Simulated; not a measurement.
## Li, mode at Γ of 100.6i cm⁻¹, pattern of space group no. 164: energy from the parent against largest atomic shift, fitted and tested on a withheld row

System: Li, mode at Γ of 100.6i cm⁻¹, pattern of space group no. 164, 3 Li in the cell. Cell as run: a = 4.915, b = 4.915, c = 2.882 Å, angles 90.0, 90.0, 120.0°, 3 atoms. From the study “Li (P6/mmm, 3 atoms in the cell): a soft mode frozen in”.

Method: DFT PBEsol+D4, scalar-relativistic, plane waves, PAW. Settings shared by all rows: cutoff 420 eV, Methfessel-Paxton occupations, smearing width 0.15 eV. Each path keeps the symmetry of its pattern, so a lower phase may lie along a pattern not tried.

Results; the value marked ? is withheld:

| largest atomic shift (Å) | energy from the parent (meV/atom) |
| --- | --- |
| 0 | 0.000 |
| 0.04 | -0.135 |
| 0.08 | -0.531 |
| 0.14 | ? |
| 0.22 | -3.509 |
| 0.32 | -6.215 |
| 0.45 | -8.565 |
| 0.6 | -6.697 |

**Question.** Fit the rows given and predict the energy from the parent at largest atomic shift = 0.14 Å.

**Law.** Measured from the parent, where it is zero, the energy is expanded in even powers of the amplitude, as for a mode whose two signs are alike. In symbols, E = c2 u² + c4 u⁴ + c6 u⁶, with energy from the parent in meV/atom.

**Fit.** Least squares on 6 rows gives c2 = -82.8085, c4 = 228.31 and c6 = -138.794.

| largest atomic shift (Å) | computed | fit | computed − fit |
| --- | --- | --- | --- |
| 0.04 | -0.135 | -0.1319 | -0.0031 |
| 0.08 | -0.531 | -0.5207 | -0.0103 |
| 0.22 | -3.509 | -3.4888 | -0.0202 |
| 0.32 | -6.215 | -6.2346 | 0.0196 |
| 0.45 | -8.565 | -8.5591 | -0.0059 |
| 0.6 | -6.697 | -6.6977 | 0.0007 |

The quadratic term is negative, so the parent is unstable along this mode; the fit's minimum lies at u = 0.479 Å, 8.66 meV/atom down.

**Prediction.** At largest atomic shift = 0.14 Å the law predicts -1.5364 meV/atom. The computed value is -1.559 meV/atom, 0.0226 below the prediction. The row lies between fitted rows, so this is an interpolation. The miss is 1.8 times the rms residual of the fit, 0.0125.

Measured cost of this study's runs, whether or not they are used above (PBEsol+D4, Li, 3 atoms, cutoff 420 eV), all on 4 threads of Arm Neoverse N1, shared host:

| run | k-mesh | q-mesh | runs | wall time |
| --- | --- | --- | --- | --- |
| SCF | 6×6×6 | – | 1 | 0.76 s |
| cell relaxation | 9×9×14 | – | 1 | 7.4 s |
| cell relaxation | 10×10×16 | – | 1 | 8.9 s |
| SCF | 10×10×16 | – | 9 | 1.8 to 2.7 s each |
| DFPT phonons | 10×10×16 | – | 1 | 27 s |
| DFPT phonons | 10×10×16 | 2×2×4 | 1 | 3 min |

[Hosts, paths, dates, database ids (printed as entryN), source tags and the programs' standing remarks are cut or masked in the printed files.]
